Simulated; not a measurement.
# Magnetic state of BaFeO3 from several starts

Does BaFeO3 prefer parallel or opposed moments?

Program: an electronic-structure code. Level of theory: PBEsol with U = 4.5 eV on Fe d; plane-wave spin-polarised DFT, collinear, default PAW files, self-consistent single point. Results are calculated unless marked as measured.

Most raw output is cut from this account.

## (1) Set-up

The structure is cubic, space group Pm-3m (No. 221). Conventional cell: a = 3.952 Å, b = 3.952 Å, c = 3.952 Å, α = 90.00°, β = 90.00°, γ = 90.00°. Nearest to Ba lie 12 O at 2.79 Å. Nearest to Fe lie 6 O at 1.98 Å. Nearest to O lie 2 Fe at 1.98 Å and 4 Ba at 2.79 Å. Farther neighbours and most contacts between anions are not listed.

## (2) Order 1, typed as ferro +

The density is converged from the given moments; the state reached depends on that start.

All moments start parallel, the simplest order.

The input, input.yaml:

```yaml
crystal:
  lattice:
    - [3.9515666733, 0.0, 0.0]
    - [0.0, 3.9515666733, 0.0]
    - [0.0, 0.0, 3.9515666733]
  atoms:
    - { symbol: Ba, position: [0.0, 0.0, 0.0] }
    - { symbol: Fe, position: [0.5, 0.5, 0.5], spin: 4.0 }
    - { symbol: O, position: [0.0, 0.5, 0.5] }
    - { symbol: O, position: [0.5, 0.0, 0.5] }
    - { symbol: O, position: [0.5, 0.5, 0.0] }
magnetization:
  spin_polarized: true
kpoints:
  mp_grid: { grid: [8, 8, 8] }
hamiltonian:
  xc: pbesol
  hubbard: { sites: [{ species: Fe, l: d, u_eff: 4.5 }] }
scf:
  occupations: { method: fermi_dirac, width: 0.1 }
checkpoint:
  write: ground.run
  compress: false
  write_wavefunctions: false
  write_every: 100000
```

Started as:

```
dft run input.yaml --threads 4 --pin off --max-ram 15360MiB --backend cpu --events-out ev --progress --plain --runs-dir out
```

It took 5 s on 4 threads of Arm Neoverse V1, shared host; peak memory 0.45 GiB.

Site moment by atom:

```csv
atom,site moment (μB)
Ba1,0.01
Fe2,3.55
O3,0.06
O4,0.06
O5,0.06
```

The run ends ferromagnetic, with moments up to 3.55 μB.

## (3) Order 2, typed as antiferro q=(1/2,1/2,1/2) +−

Wavevectors q are in fractions of the reciprocal vectors of the first cell as typed.

Opposed moments come next; the k mesh has the same density, so that energies compare.

To compare like with like, the orbital state of the lowest run so far is carried over.

The cell is doubled to 10 atoms to hold this order.

The input, input.yaml:

```yaml
crystal:
  lattice:
    - [7.9031333466, 0.0, 0.0]
    - [3.9515666733, 3.9515666733, 0.0]
    - [3.9515666733, 0.0, 3.9515666733]
  atoms:
    - { symbol: Ba, position: [0.0, 0.0, 0.0] }
    - { symbol: Ba, position: [0.5, 0.0, 0.0] }
    - { symbol: Fe, position: [0.75, 0.5, 0.5], spin: 4.0 }
    - { symbol: Fe, position: [0.25, 0.5, 0.5], spin: -4.0 }
    - { symbol: O, position: [0.5, 0.5, 0.5] }
    - { symbol: O, position: [0.0, 0.5, 0.5] }
    - { symbol: O, position: [0.0, 0.0, 0.5] }
    - { symbol: O, position: [0.5, 0.0, 0.5] }
    - { symbol: O, position: [0.0, 0.5, 0.0] }
    - { symbol: O, position: [0.5, 0.5, 0.0] }
magnetization:
  spin_polarized: true
kpoints:
  mp_grid: { grid: [4, 8, 8] }
hamiltonian:
  xc: pbesol
  hubbard:
    occupation_matrices:
      a1_more:
        matrix:
          - [0.9044, 0.0, 0.0, 0.0, 0.0]
          - [0.0, 0.9975, 0.0, 0.0, 0.0]
          - [0.0, 0.0, 0.9975, 0.0, 0.0]
          - [0.0, 0.0, 0.0, 0.9044, 0.0]
          - [0.0, 0.0, 0.0, 0.0, 0.9975]
      a1_less:
        matrix:
          - [0.2774, 0.0, 0.0, 0.0, 0.0]
          - [0.0, 0.1712, 0.0, 0.0, 0.0]
          - [0.0, 0.0, 0.1712, 0.0, 0.0]
          - [0.0, 0.0, 0.0, 0.2774, 0.0]
          - [0.0, 0.0, 0.0, 0.0, 0.1712]
    sites:
      - { site: 2, l: d, u_eff: 4.5, starting_ns: [{ spin: up, occupation_matrix: a1_more }, { spin: down, occupation_matrix: a1_less }] }
      - { site: 3, l: d, u_eff: 4.5, starting_ns: [{ spin: up, occupation_matrix: a1_less }, { spin: down, occupation_matrix: a1_more }] }
scf:
  occupations: { method: fermi_dirac, width: 0.1 }
  lower_state_search: "off"
checkpoint:
  write: ground.run
  compress: false
  write_wavefunctions: false
  write_every: 100000
```

The job ended after 4.8 s (4 threads; peak memory 0.69 GiB; 18 s of CPU time).

Site moment by atom:

```csv
atom,site moment (μB)
Ba1,0.00
Ba2,0.00
Fe3,3.54
Fe4,-3.54
O5,0.00
O6,0.00
O7,0.00
O8,0.00
O9,0.00
O10,0.00
```

The run ends antiferromagnetic, with moments up to 3.54 μB, 43.1 meV an atom above the first run in free energy.

## (4) Run 3 (antiferro q=(0,0,1/2) +−)

The shells start from the occupation matrices of the lowest run so far, in the hope that the orders share one orbital state.

This order needs a doubled cell of 10 atoms.

This run holds the same structure in another cell (a 7.903 → 3.952 Å, b 5.588 → 3.952 Å, c 5.588 → 7.903 Å, α 60.0 → 90.0°, β 45.0 → 90.0°, γ 45.0 → 90.0°).

input.yaml, the sections that differ from step 3:

```yaml
crystal:
  lattice:
    - [3.9515666733, 0.0, 0.0]
    - [0.0, 3.9515666733, 0.0]
    - [0.0, 0.0, 7.9031333466]
  atoms:
    - { symbol: Ba, position: [0.0, 0.0, 0.0] }
    - { symbol: Ba, position: [0.0, 0.0, 0.5] }
    - { symbol: Fe, position: [0.5, 0.5, 0.25], spin: 4.0 }
    - { symbol: Fe, position: [0.5, 0.5, 0.75], spin: -4.0 }
    - { symbol: O, position: [0.0, 0.5, 0.25] }
    - { symbol: O, position: [0.0, 0.5, 0.75] }
    - { symbol: O, position: [0.5, 0.0, 0.25] }
    - { symbol: O, position: [0.5, 0.0, 0.75] }
    - { symbol: O, position: [0.5, 0.5, 0.0] }
    - { symbol: O, position: [0.5, 0.5, 0.5] }
kpoints:
  mp_grid: { grid: [8, 8, 4] }
# magnetization, hamiltonian, scf, checkpoint: as in step 3
```

Elapsed: 11 s, on 4 threads; peak memory 0.85 GiB; 42 s of CPU time.

Site moment by atom:

```csv
atom,site moment (μB)
Ba1,0.00
Ba2,0.00
Fe3,3.52
Fe4,-3.52
O5,0.07
O6,-0.07
O7,0.07
O8,-0.07
O9,0.00
O10,0.00
```

The run ends antiferromagnetic, with moments up to 3.52 μB, 13.0 meV an atom above the first run in free energy.

## (5) Run 4 (antiferro q=(0,1/2,1/2) +−)

The shells start from the occupation matrices of the lowest run so far, in the hope that the orders share one orbital state.

The cell is doubled to 10 atoms to hold this order.

This run holds the same structure in another cell (b 3.952 → 7.903 Å, c 7.903 → 5.588 Å, α 90.0 → 45.0°).

input.yaml, the sections that differ from step 4:

```yaml
crystal:
  lattice:
    - [3.9515666733, 0.0, 0.0]
    - [0.0, 7.9031333466, 0.0]
    - [0.0, 3.9515666733, 3.9515666733]
  atoms:
    - { symbol: Ba, position: [0.0, 0.0, 0.0] }
    - { symbol: Ba, position: [0.0, 0.5, 0.0] }
    - { symbol: Fe, position: [0.5, 0.0, 0.5], spin: 4.0 }
    - { symbol: Fe, position: [0.5, 0.5, 0.5], spin: -4.0 }
    - { symbol: O, position: [0.0, 0.0, 0.5] }
    - { symbol: O, position: [0.0, 0.5, 0.5] }
    - { symbol: O, position: [0.5, 0.75, 0.5] }
    - { symbol: O, position: [0.5, 0.25, 0.5] }
    - { symbol: O, position: [0.5, 0.25, 0.0] }
    - { symbol: O, position: [0.5, 0.75, 0.0] }
kpoints:
  mp_grid: { grid: [8, 4, 8] }
# magnetization, hamiltonian, scf, checkpoint: as in step 4
```

Wall time 13 s (4 threads); peak memory 0.87 GiB.

The run ends antiferromagnetic, with moments up to 3.52 μB, 24.4 meV an atom above the first run in free energy.

## (6) Energies of the orders

Lowest of the starts tried; no proof of the ground state. Ranking, by row:

```csv
typed order,final state,order kept,energy over the lowest (meV an atom),energy (meV a magnetic atom),largest moment (μB),net moment (μB a cell),atoms
ferro +,ferromagnetic,yes,0,0,3.548,4.099,5
"antiferro q=(0,0,1/2) +-",antiferromagnetic,yes,13.05,65.23,3.52,0,10
"antiferro q=(0,1/2,1/2) +-",antiferromagnetic,yes,24.38,121.9,3.516,0,10
"antiferro q=(1/2,1/2,1/2) +-",antiferromagnetic,yes,43.1,215.5,3.535,0,10
```

## (7) Check by the couplings

Couplings from a run on the lowest state (constrained moments), the nearest shells, then any above a tenth of the largest J:

```csv
pair,distance (Å),mean J (meV),range within the shell (meV)
Fe–Fe,3.95,16.9,0
Fe–Fe,5.59,-0.989,0
Fe–Fe,6.84,0.00654,0
Fe–Fe,7.90,1.25,0
Fe–Fe,8.84,-0.0803,0
Fe–Fe,9.68,0.0226,0
```

With E = −Σ J e·e over ordered pairs, summed pair by pair out to 11.18 Å, the orders cost (meV a magnetic atom):

```csv
typed order,self-consistent,from the couplings
ferro +,0.0,0.0
"antiferro q=(0,0,1/2) +-",65.2,51.4
"antiferro q=(0,1/2,1/2) +-",121.9,117.7
"antiferro q=(1/2,1/2,1/2) +-",215.5,199.2
```

## (8) Summary of results

* lowest state found: ferromagnetic (typed ferro +)
* largest site moment in that state: 3.55 μB
* net moment a cell in that state: 4.1 μB
* next state: antiferromagnetic, 65.2 meV a magnetic atom higher

**Reading.** Of the runs that finished, the ferromagnetic state from the start «ferro +» lies lowest, with moments up to 3.55 μB, 65 meV a magnetic atom below the next, an antiferromagnetic state. The moments on Fe change by no more than 1 % between the orders, so they keep their size. The couplings rank the orders as the self-consistent runs do; the largest miss is 16.3 meV, on an order at 216 meV.

To bear in mind: Only free energies at a smearing of 0.1 eV are compared; with states at the Fermi level the differences shift at zero width. Only 4 distinct end states were reached, which is no proof of the ground state: further patterns and wavevectors are not in the ranking. The cell is a computed entry of a database, at its computed volume; whether it is the phase that this substance takes at low temperature was not checked, so the results belong to this structure alone. This state has no gap, for one spin at least. Whether the real crystal is a metal was not checked: correlation or a distortion that this level or cell lacks can open a gap in such compounds, and a U can create order in a metal.

[Logs and program files are shortened in this print: banners, set-up blocks, solver, clock and traceback lines can be left out without a mark of their own.]

[Logs are printed without paths, hosts, clocks, repeated set-up lines and the standing remarks that a program may print on its own settings, such as how far it seeks lower states.]

[Hosts, paths, dates, database ids (printed as entryN), source tags and the programs' standing remarks are cut or masked in the printed files.]

[Where a cell is said to come from a database of computed structures, the database is the Materials Project.]
